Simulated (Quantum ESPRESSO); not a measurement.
# The (100) face of fcc Al (8-atom slab): surface electronic structure

How far below the vacuum do the levels of the (100) face of fcc Al (8-atom slab) lie, and where along the normal do they sit?

From the literature, measured:
- Work function, clean Al(100): 4.41 eV (quoted literature experimental value). Quoted in “Microstructure, Corrosion and Mechanical Properties of TiC Particles/Al-5Mg Composite Fillers for Tungsten Arc Welding of 5083 Aluminum Alloy”, 2019, pmc:6766326.
- Band energy, surface-state band bottom at Gamma-bar, energy below Fermi level: 2.76 eV (angle-resolved UPS (He I); sputtered and annealed clean single-crystal surface; Band bottom from a parabolic fit to the photoemission dispersion; Table II credits the experimental values to ref. 10). Quoted in “Theoretical analysis of the electronic structure of the stable and metastable c(2x2) phases of Na on Al(001): Comparison with angle-resolved ultra-violet photoemission spectra”, 1998, arxiv:cond-mat/9808012.

Calculated with Quantum ESPRESSO 7.5; DFT, PBEsol, plane waves, ultrasoft GBRV pseudopotentials, scalar-relativistic.

Most raw output is cut from this account.

### 1. The starting structure

The cell holds 8 atoms: 8 Al. Cell: a = 2.864 Å, b = 4.050 Å, c = 30.174 Å, α = 90.0°, β = 90.0°, γ = 135.0°. It derives from Al. How the cell was made: stoichiometric; both faces alike. Regions: L1, 1 atom (1 Al); L2, 1 atom (1 Al); L3, 1 atom (1 Al); mid, 2 atoms (2 Al); rest, 3 atoms (3 Al). Vacuum lies along c.

Coordinates:

```cif
data_structure
_symmetry_space_group_name_H-M 'P 1'
_symmetry_Int_Tables_number 1
_cell_length_a 2.8635
_cell_length_b 4.0496
_cell_length_c 30.1736
_cell_angle_alpha 90.000
_cell_angle_beta 90.000
_cell_angle_gamma 135.000
_cell_volume 247.41
loop_
_atom_site_label
_atom_site_type_symbol
_atom_site_fract_x
_atom_site_fract_y
_atom_site_fract_z
_atom_site_occupancy
Al1 Al 0.00000 0.00000 0.73487 1
Al2 Al 0.00000 0.50000 0.66776 1
Al3 Al 0.00000 0.00000 0.60066 1
Al4 Al 0.00000 0.50000 0.53355 1
Al5 Al 0.00000 0.00000 0.46645 1
Al6 Al 0.00000 0.50000 0.39934 1
Al7 Al 0.00000 0.00000 0.33224 1
Al8 Al 0.00000 0.50000 0.26513 1
```

### 2. Relaxation

The cut or typed positions aren't at rest, and spectra shift with geometry, so the relaxation comes first. 2 atoms are held to stand for the bulk.

relax.in reads:

```
&control
  calculation = 'relax'
  prefix = 'pes'
  outdir = './tmp'
  pseudo_dir = './pp'
  tprnfor = .true.
  nstep = 45
  forc_conv_thr = 0.00117
/
&system
  ibrav = 0
  nat = 8
  ntyp = 1
  ecutwfc = 40.0
  ecutrho = 200.0
  occupations = 'smearing'
  nbnd = 20
  smearing = 'fd'
  degauss = 0.00367
/
&electrons
  conv_thr = 4.8e-08
  mixing_beta = 0.3
  electron_maxstep = 120
  mixing_mode = 'local-TF'
/
&ions
/
ATOMIC_SPECIES
Al 26.9815 al_pbesol_v1.uspp.F.UPF
CELL_PARAMETERS angstrom
 2.863506692 0.000000000 0.000000000
 -2.863506692 2.863506692 0.000000000
 0.000000000 0.000000000 30.173635000
ATOMIC_POSITIONS crystal
Al 1.000000000 1.000000000 0.734867874
Al 1.000000000 0.500000000 0.667762767
Al 1.000000000 1.000000000 0.600657660
Al 1.000000000 0.500000000 0.533552553 0 0 0
Al 1.000000000 1.000000000 0.466447447 0 0 0
Al 1.000000000 0.500000000 0.399342340
Al 1.000000000 1.000000000 0.332237233
Al 1.000000000 0.500000000 0.265132126
K_POINTS automatic
14 14 1 0 0 0
```

Launch:

```
OMP_NUM_THREADS=1 mpirun -n 4 pw.x -nk 4 -in relax.in > relax.out
```

Run time: 6.5 min. Hardware: 4 MPI ranks of Arm Neoverse V1, shared host.

Step by step:

| step | energy less that of the first step (eV) | largest force (eV/Å) |
| --- | --- | --- |
| 1 | 0.0000 | 0.0729 |
| 2 | -0.0003 | 0.0762 |
| 3 | -0.0006 | 0.0798 |
| 4 | -0.0011 | 0.0853 |
| 5 | -0.0018 | 0.0934 |
| 6 | -0.0027 | 0.1056 |
| 7 | -0.0038 | 0.1241 |
| 8 | -0.0050 | 0.1511 |
| 9 | -0.0057 | 0.1847 |
| 10 | -0.0060 | 0.1906 |
| 11 | -0.0064 | 0.1937 |
| 12 | -0.0070 | 0.1954 |
| 13 | -0.0078 | 0.1946 |
| 14 | -0.0085 | 0.1899 |

The atoms that moved most (Å):

| atom | dx | dy | dz | length |
| --- | --- | --- | --- | --- |
| Al2 | 0.000 | 0.000 | -0.069 | 0.069 |
| Al7 | 0.000 | 0.000 | 0.069 | 0.069 |
| Al1 | 0.000 | 0.000 | -0.066 | 0.066 |
| Al8 | 0.000 | 0.000 | 0.066 | 0.066 |
| Al6 | 0.000 | 0.000 | 0.048 | 0.048 |
| Al3 | 0.000 | 0.000 | -0.048 | 0.048 |

Numbers from this step:

| Property | Result |
| --- | --- |
| free energy | -724.2591 eV |
| Fermi energy | 2.185 eV |

The relaxation ends 1.1 meV an atom lower, with a reported largest force of 0.19 eV/Å.

### 3. Self-consistent run

The self-consistent run comes first.

scf.in reads:

```
&control
  calculation = 'scf'
  prefix = 'pes'
  outdir = './tmp'
  pseudo_dir = './pp'
  tprnfor = .true.
/
&system
  ibrav = 0
  nat = 8
  ntyp = 1
  ecutwfc = 40.0
  ecutrho = 200.0
  occupations = 'smearing'
  nbnd = 21
  smearing = 'fd'
  degauss = 0.00367
/
&electrons
  conv_thr = 4.8e-08
  mixing_beta = 0.3
  electron_maxstep = 120
  mixing_mode = 'local-TF'
/
ATOMIC_SPECIES
Al 26.9815 al_pbesol_v1.uspp.F.UPF
CELL_PARAMETERS angstrom
 2.863506460 0.000000000 0.000000000
 -2.863506460 2.863506460 0.000000000
 0.000000000 0.000000000 30.173632390
ATOMIC_POSITIONS crystal
Al 1.000000000 1.000000000 0.732676920
Al 1.000000000 0.500000000 0.665485640
Al 1.000000000 1.000000000 0.599071050
Al 1.000000000 0.500000000 0.533552550
Al 1.000000000 1.000000000 0.466447450
Al 1.000000000 0.500000000 0.400928950
Al 1.000000000 1.000000000 0.334514360
Al 1.000000000 0.500000000 0.267323080
K_POINTS automatic
18 18 1 0 0 0
```

Launch:

```
OMP_NUM_THREADS=1 mpirun -n 4 pw.x -nk 4 -in scf.in > scf.out
```

Wall time 92 s (4 MPI ranks); 6.1 min of CPU time.

Numbers from this step:

```yaml
free_energy: -724.2482 eV
fermi_energy: 2.216 eV
```

### 4. Planar potential and vacuum level

pp.x writes the bare plus Hartree potential and average.x takes its planar mean, whose flat part in the vacuum is the vacuum level.

pp.in reads:

```
&inputpp
  prefix = 'pes'
  outdir = './tmp'
  filplot = 'v.dat'
  plot_num = 11
/
```

average.in reads:

```
1
v.dat
1.0
400
3
3.779
```

Launch:

```
OMP_NUM_THREADS=1 pp.x -in pp.in > pp.out
OMP_NUM_THREADS=1 average.x < average.in > average.out
```

Run time: 1.5 s. Hardware: 1 MPI rank.

Numbers from this step:

```yaml
work_function_upper_face: 4.299 eV
work_function_lower_face: 4.299 eV
```

The planar mean, electrostatic potential oscillates, so the rows of the table below give means over windows of 2.04 Å about each position, cut where the curve ends. Its maxima inside the range that stand out by 2 % of the span (Å: eV): 9.1: -1.93, 11.1: -2.06, 13.1: -2.28, 15.1: -1.89, 17.1: -2.28, 19.1: -2.06, 21.1: -1.93. Its minima: 8.1: -11.4, 10.1: -11.6, 12.1: -11.6, 14.1: -11.6, 16.1: -11.6, 18.1: -11.6, 20.1: -11.6, 22.1: -11.4.

From the Fermi level. Planar mean, electrostatic potential against z; means over each step:

| z (Å) | planar mean, electrostatic potential (eV) |
| --- | --- |
| 1.02 | 4.30 |
| 3.06 | 4.30 |
| 5.10 | 4.23 |
| 7.14 | -2.09 |
| 9.18 | -6.59 |
| 11.22 | -6.76 |
| 13.26 | -6.93 |
| 15.30 | -6.61 |
| 17.34 | -6.90 |
| 19.38 | -6.73 |
| 21.42 | -6.53 |
| 23.46 | 0.983 |
| 25.50 | 4.28 |
| 27.54 | 4.30 |
| 29.58 | 4.30 |

### 5. Projected DOS and spectra

projwfc.x splits the states by atom and shell, which the spectra need, since each shell has its own cross section.

projwfc.in reads:

```
&projwfc
  prefix = 'pes'
  outdir = './tmp'
  filpdos = 'pes'
  ngauss = 0
  degauss = 0.01102
  DeltaE = 0.05
  Emin = -27.78
  Emax = 14.22
/
```

Launch:

```
OMP_NUM_THREADS=1 mpirun -n 4 projwfc.x -in projwfc.in > projwfc.out
```

Elapsed: 1.6 s, on 4 MPI ranks.

This step gave:

- zero of energy: Fermi level
- share of occupied states in no projected shell: 0.0147 of the occupied states in the window
- DOS at the Fermi level: 3.669 states/eV/cell

The DOS has structure finer than the step of the table below, so its rows give means over 0.5 eV, whole bins alone (the curve runs from -11.5 to 1.21 eV). Peaks (eV: height): total -7.09: 2.23, -5.19: 2.79, -4.49: 2.95, -3.19: 3.52, -1.39: 3.81, 0.41: 3.72, 1.11: 4.66; Al 3p -4.49: 1.95, -3.19: 2.37, -2.09: 2.52, -1.29: 2.6, -0.19: 2.59, 0.51: 2.45, 1.11: 2.95; Al 3s -5.19: 0.896, -4.49: 0.976, -3.19: 1.11, -2.39: 1.04, -1.39: 1.12, 0.01: 1.12, 1.11: 1.36.

The DOS by E, zero at the Fermi level; means over each step; values in states/eV/cell:

| E (eV) | total | Al 3p | Al 3s |
| --- | --- | --- | --- |
| -11.0 | 0.229 | 0.0516 | 0.176 |
| -10.5 | 0.616 | 0.237 | 0.375 |
| -10.0 | 0.844 | 0.419 | 0.421 |
| -9.5 | 1.06 | 0.590 | 0.463 |
| -9.0 | 1.32 | 0.789 | 0.527 |
| -8.5 | 1.42 | 0.886 | 0.528 |
| -8.0 | 1.58 | 1.01 | 0.561 |
| -7.5 | 1.72 | 1.12 | 0.594 |
| -7.0 | 1.81 | 1.19 | 0.615 |
| -6.5 | 2.15 | 1.41 | 0.729 |
| -6.0 | 2.07 | 1.37 | 0.685 |
| -5.5 | 2.25 | 1.50 | 0.739 |
| -5.0 | 2.30 | 1.54 | 0.742 |
| -4.5 | 2.74 | 1.82 | 0.893 |
| -4.0 | 2.49 | 1.71 | 0.755 |
| -3.5 | 2.65 | 1.73 | 0.884 |
| -3.0 | 3.05 | 2.08 | 0.920 |
| -2.5 | 3.06 | 2.05 | 0.964 |
| -2.0 | 3.16 | 2.30 | 0.802 |
| -1.5 | 3.32 | 2.30 | 0.950 |
| -1.0 | 3.19 | 2.20 | 0.891 |
| -0.5 | 3.15 | 2.24 | 0.801 |
| 0.0 | 3.54 | 2.36 | 1.02 |
| 0.5 | 3.34 | 2.21 | 0.924 |

Sums over each group's atoms; a table of it gives point samples, which can step over narrow peaks. The DOS of the group by E, zero at the Fermi level; 7 of 10 lines; values in states/eV:

| E (eV) | other layers: Al 3p | middle: Al 3p | other layers: Al 3s | layer 3: Al 3p | layer 1: Al 3p | layer 2: Al 3p | middle: Al 3s |
| --- | --- | --- | --- | --- | --- | --- | --- |
| -11.44 | 1.2e-5 | 3.7e-6 | 6.3e-5 | 3.5e-6 | 3.5e-6 | 4.9e-6 | 9.9e-5 |
| -10.84 | 0.0305 | 0.0326 | 0.0770 | 0.0138 | 0.00608 | 0.0106 | 0.114 |
| -10.44 | 0.0815 | 0.108 | 0.154 | 0.0369 | 0.0185 | 0.0261 | 0.105 |
| -9.84 | 0.168 | 0.128 | 0.164 | 0.0871 | 0.0312 | 0.0501 | 0.107 |
| -9.44 | 0.192 | 0.147 | 0.146 | 0.092 | 0.0380 | 0.0617 | 0.113 |
| -8.84 | 0.293 | 0.235 | 0.195 | 0.123 | 0.0524 | 0.117 | 0.137 |
| -8.44 | 0.331 | 0.235 | 0.199 | 0.130 | 0.0695 | 0.132 | 0.129 |
| -7.84 | 0.438 | 0.301 | 0.257 | 0.147 | 0.0877 | 0.203 | 0.139 |
| -7.44 | 0.375 | 0.328 | 0.209 | 0.134 | 0.0730 | 0.168 | 0.144 |
| -6.84 | 0.342 | 0.237 | 0.183 | 0.115 | 0.0817 | 0.146 | 0.103 |
| -6.44 | 0.557 | 0.416 | 0.294 | 0.204 | 0.125 | 0.228 | 0.218 |
| -5.84 | 0.510 | 0.301 | 0.248 | 0.189 | 0.119 | 0.203 | 0.150 |
| -5.44 | 0.504 | 0.403 | 0.259 | 0.185 | 0.123 | 0.197 | 0.183 |
| -4.84 | 0.493 | 0.396 | 0.266 | 0.203 | 0.128 | 0.162 | 0.139 |
| -4.44 | 0.701 | 0.537 | 0.37 | 0.245 | 0.212 | 0.244 | 0.212 |
| -3.84 | 0.680 | 0.446 | 0.306 | 0.246 | 0.198 | 0.236 | 0.165 |
| -3.44 | 0.565 | 0.396 | 0.328 | 0.193 | 0.188 | 0.184 | 0.178 |
| -2.84 | 0.792 | 0.485 | 0.344 | 0.279 | 0.255 | 0.259 | 0.180 |
| -2.44 | 0.794 | 0.466 | 0.398 | 0.259 | 0.294 | 0.241 | 0.213 |
| -1.84 | 0.803 | 0.521 | 0.284 | 0.236 | 0.329 | 0.238 | 0.175 |
| -1.44 | 0.950 | 0.505 | 0.391 | 0.281 | 0.377 | 0.291 | 0.261 |
| -0.84 | 0.865 | 0.507 | 0.324 | 0.231 | 0.366 | 0.268 | 0.194 |
| -0.44 | 0.805 | 0.578 | 0.283 | 0.243 | 0.344 | 0.218 | 0.184 |
| -0.04 | 0.948 | 0.527 | 0.434 | 0.279 | 0.391 | 0.278 | 0.225 |
| 0.16 | 0.866 | 0.435 | 0.384 | 0.267 | 0.376 | 0.224 | 0.241 |
| 0.56 | 0.881 | 0.513 | 0.311 | 0.227 | 0.406 | 0.248 | 0.233 |
| 1.16 | 1.11 | 0.616 | 0.464 | 0.340 | 0.493 | 0.273 | 0.382 |

This run's widths, added to any smearing of the DOS itself: Gaussian 0.35 eV, Lorentzian 0.1 eV plus 0.05 an eV of depth. Intensity against binding energy, zero at the Fermi level; values in % of the maximum within 13 eV:

| binding energy (eV) | 21.2 eV | 100 eV | 1486.7 eV | 2150 eV | 5414.7 eV |
| --- | --- | --- | --- | --- | --- |
| -1.0 | 2.28 | 2.19 | 2.34 | 2.34 | 2.36 |
| -0.5 | 4.76 | 4.71 | 4.86 | 4.87 | 4.89 |
| 0.0 | 51.6 | 52.8 | 52.6 | 52.7 | 52.8 |
| 0.5 | 81.0 | 86.9 | 83.1 | 82.9 | 82.8 |
| 1.0 | 90.0 | 92.8 | 91.5 | 91.6 | 91.8 |
| 1.5 | 96.9 | 96.8 | 96.3 | 96.1 | 95.8 |
| 2.0 | 91.1 | 92.4 | 88.8 | 88.0 | 86.7 |
| 2.5 | 96.1 | 88.1 | 96.0 | 96.3 | 96.3 |
| 3.0 | 91.7 | 81.5 | 92.6 | 92.9 | 93.2 |
| 3.5 | 85.9 | 73.0 | 87.6 | 88.3 | 89.1 |
| 4.0 | 77.1 | 65.4 | 79.6 | 80.2 | 80.9 |
| 4.5 | 81.2 | 67.2 | 83.6 | 84.4 | 85.2 |
| 5.0 | 73.9 | 59.7 | 75.9 | 76.5 | 77.2 |
| 5.5 | 69.3 | 55.3 | 72.3 | 73.1 | 74.2 |
| 6.0 | 65.7 | 52.0 | 68.6 | 69.5 | 70.6 |
| 6.5 | 63.1 | 49.0 | 66.7 | 67.8 | 69.1 |
| 7.0 | 55.5 | 42.7 | 59.7 | 60.7 | 62.2 |
| 7.5 | 52.2 | 39.1 | 56.7 | 57.8 | 59.4 |
| 8.0 | 47.3 | 34.6 | 52.2 | 53.5 | 55.2 |
| 8.5 | 42.7 | 30.1 | 48.0 | 49.5 | 51.4 |
| 9.0 | 38.9 | 26.0 | 44.7 | 46.2 | 48.5 |
| 9.5 | 32.9 | 20.6 | 39.2 | 40.9 | 43.4 |
| 10.0 | 27.0 | 15.6 | 33.6 | 35.5 | 38.2 |
| 10.5 | 19.7 | 10.3 | 26.1 | 27.8 | 30.5 |
| 11.0 | 10.8 | 5.40 | 14.9 | 16.1 | 17.9 |

Maxima picked by a test of local sharpness, so broad peaks and shoulders can be missing; peaks within 0.45 eV of a curve's cut are left out. Valence peaks, by row:

| photon energy (eV) | binding energy (eV) | height (% of the maximum within 13 eV) | main shell | its share (%) |
| --- | --- | --- | --- | --- |
| 21.2 | 4.464 | 81.3 | Al 3s | 82.88 |
| 21.2 | 3.164 | 92.7 | Al 3s | 81.82 |
| 21.2 | 2.364 | 97.37 | Al 3s | 79.88 |
| 21.2 | 1.364 | 100 | Al 3s | 77.83 |
| 100 | 4.464 | 67.34 | Al 3s | 50.09 |
| 100 | 2.164 | 93.89 | Al 3p | 59.13 |
| 100 | 1.314 | 100 | Al 3p | 60.73 |
| 1487 | 6.264 | 69.3 | Al 3s | 88.02 |
| 1487 | 4.464 | 83.8 | Al 3s | 87.41 |
| 1487 | 3.164 | 93.96 | Al 3s | 86.87 |
| 1487 | 2.414 | 96.7 | Al 3s | 86.07 |
| 1487 | 1.314 | 100 | Al 3s | 84.92 |
| 2150 | 6.264 | 70.3 | Al 3s | 91.75 |
| 2150 | 4.464 | 84.57 | Al 3s | 91.31 |
| 2150 | 3.164 | 94.49 | Al 3s | 90.96 |
| 2150 | 2.414 | 96.79 | Al 3s | 90.43 |
| 2150 | 1.314 | 100 | Al 3s | 89.68 |
| 5415 | 6.264 | 71.53 | Al 3s | 96.98 |
| 5415 | 4.464 | 85.37 | Al 3s | 96.81 |
| 5415 | 3.214 | 94.96 | Al 3s | 96.73 |
| 5415 | 2.414 | 96.69 | Al 3s | 96.51 |
| 5415 | 1.314 | 100 | Al 3s | 96.27 |

Shapes are the site's partial DOS without matrix elements, which overweights lines from ligand s bands. Table of intensity by emission energy less the core level's binding energy, zero at the Fermi level; read off at these points; values in % of the unpolarised maximum:

| emission energy less the core level's binding energy (eV) | Al K-beta | Al K-beta, E along x | Al K-beta, E along y | Al K-beta, E along z | Al L2,3 |
| --- | --- | --- | --- | --- | --- |
| -11.00 | 7.61 | 7.66 | 7.66 | 7.51 | 17.8 |
| -10.50 | 13.1 | 13.3 | 13.3 | 12.8 | 31.3 |
| -10.00 | 19.8 | 20.1 | 20.1 | 19.2 | 38.4 |
| -9.50 | 26.5 | 26.9 | 26.9 | 25.6 | 43.1 |
| -9.00 | 33.1 | 33.5 | 33.5 | 32.4 | 47.9 |
| -8.50 | 38.8 | 39.6 | 39.6 | 37.1 | 50.3 |
| -8.00 | 44.3 | 45.2 | 45.2 | 42.6 | 53.6 |
| -7.50 | 49.6 | 50.4 | 50.4 | 48.0 | 57.5 |
| -7.00 | 53.8 | 55.2 | 55.2 | 50.9 | 60.0 |
| -6.50 | 59.4 | 60.3 | 60.3 | 57.4 | 67.5 |
| -6.00 | 62.9 | 64.2 | 64.2 | 60.3 | 67.5 |
| -5.50 | 67.0 | 69.6 | 69.6 | 61.7 | 71.2 |
| -5.00 | 70.9 | 72.5 | 72.5 | 67.7 | 73.1 |
| -4.50 | 76.5 | 78.8 | 78.8 | 71.9 | 83.5 |
| -4.00 | 78.5 | 82.5 | 82.5 | 70.3 | 76.2 |
| -3.50 | 82.0 | 86.7 | 86.7 | 72.5 | 85.2 |
| -3.00 | 89.4 | 94.4 | 94.4 | 79.3 | 88.8 |
| -2.50 | 93.3 | 96.2 | 96.2 | 87.3 | 93.5 |
| -2.19 | 98.0 | 97.8 | 97.8 | 98.2 | 88.7 |
| -2.00 | 98.9 | 96.8 | 96.8 | 103 | 80.1 |
| -1.50 | 99.5 | 94.7 | 94.7 | 109 | 93.3 |
| -1.39 | 100.0 | 95.0 | 95.0 | 110 | 98.9 |
| -1.00 | 97.1 | 91.7 | 91.7 | 107 | 88.4 |
| -0.50 | 91.9 | 86.1 | 86.1 | 101 | 79.8 |
| 0.00 | 56.6 | 52.2 | 52.2 | 55.4 | 53.3 |
| 0.50 | 15.1 | 14.0 | 14.0 | 15.0 | 1.53 |
| 1.00 | 7.20 | 6.86 | 6.86 | 7.30 | 1.000 |

Window up to 1.2 eV. Shell moments, by row:

| element | shell | occupied states an atom | centre of occupied part (eV) | rms width of occupied part (eV) | centre up to the window's top (eV) | rms width up to the window's top (eV) |
| --- | --- | --- | --- | --- | --- | --- |
| Al | 3s | 0.9697 | -4.722 | 2.994 | -3.955 | 3.353 |
| Al | 3p | 1.986 | -4.074 | 2.748 | -3.327 | 3.059 |

Shapes are the site's partial DOS without matrix elements, which overweights lines from ligand s bands. Emission peaks, by row:

| line | energy (eV) | height (%) |
| --- | --- | --- |
| Al K-beta | -2.014 | 98.92 |
| Al K-beta | -1.364 | 100 |
| Al K-beta, E along x | -2.164 | 97.84 |
| Al K-beta, E along x | -1.364 | 95.01 |
| Al K-beta, E along y | -2.164 | 97.84 |
| Al K-beta, E along y | -1.364 | 95.01 |
| Al K-beta, E along z | -4.514 | 71.98 |
| Al K-beta, E along z | -1.364 | 109.7 |
| Al L2,3 | -7.114 | 60.46 |
| Al L2,3 | -6.314 | 69.95 |
| Al L2,3 | -5.214 | 75 |
| Al L2,3 | -4.464 | 83.7 |
| Al L2,3 | -3.214 | 93.31 |
| Al L2,3 | -2.414 | 94.36 |
| Al L2,3 | -1.314 | 100 |
| Al L2,3 | -0.2144 | 84.75 |

Recipe: projected DOS times atomic cross section and asymmetry factor (linear light, 10° from the polarisation), occupied states only, Fermi edge at 300 K, a Lorentzian width of 0.1 eV growing by 0.05 eV per eV of binding energy, and a resolution of 0.35 eV. Each atom is damped by exp[−depth/(λ cos θ)], θ = 75° from the normal, λ from the universal curve. Curves are cut 10 eV under the photon energy, above any shell that the free atom's threshold puts out of reach, or at the lower edge of the window: 11.2 eV at 21.2 eV, 11.5 eV at 100 eV, 11.5 eV at 1486.7 eV, 11.5 eV at 2150 eV and 11.5 eV at 5414.7 eV. Matrix elements of the solid and inelastic losses aren't modelled, nor non-dipole terms, which matter above 3 keV.

Share of each shell in the spectrum's area (%), by photon energy:

| shell | 21.2 eV | 100 eV | 1486.7 eV | 2150 eV | 5414.7 eV |
| --- | --- | --- | --- | --- | --- |
| Al 3s | 81.5 | 46.3 | 87.0 | 91.1 | 96.8 |
| Al 3p | 18.5 | 53.7 | 13.0 | 8.9 | 3.2 |

Cross sections used, in Mb an electron:

| shell | 21.2 eV | 100 eV | 1486.7 eV | 2150 eV | 5414.7 eV |
| --- | --- | --- | --- | --- | --- |
| Al 3s | 0.15 | 0.053 | 3.5e-4 | 1.4e-4 | 1.3e-5 |
| Al 3p | 0.070 | 0.040 | 4.0e-5 | 1.2e-5 | 4.4e-7 |

At the Fermi level the DOS is 3.67 states/eV a cell, and on the broadened curves Al 3p holds 65 % of the total there.

(Continued in part 2 of 2.)

[Logs are printed without paths, hosts, clocks, repeated set-up lines and the standing remarks that a program may print on its own settings, such as how far it seeks lower states.]

[Hosts, paths, dates, database ids (printed as entryN), source tags and the programs' standing remarks are cut or masked in the printed files.]

[Maps of the electrostatic potential energy from the unnamed code leave out the sawtooth potential of an applied field or a dipole correction, so their vacuum need not be flat; work functions include it.]
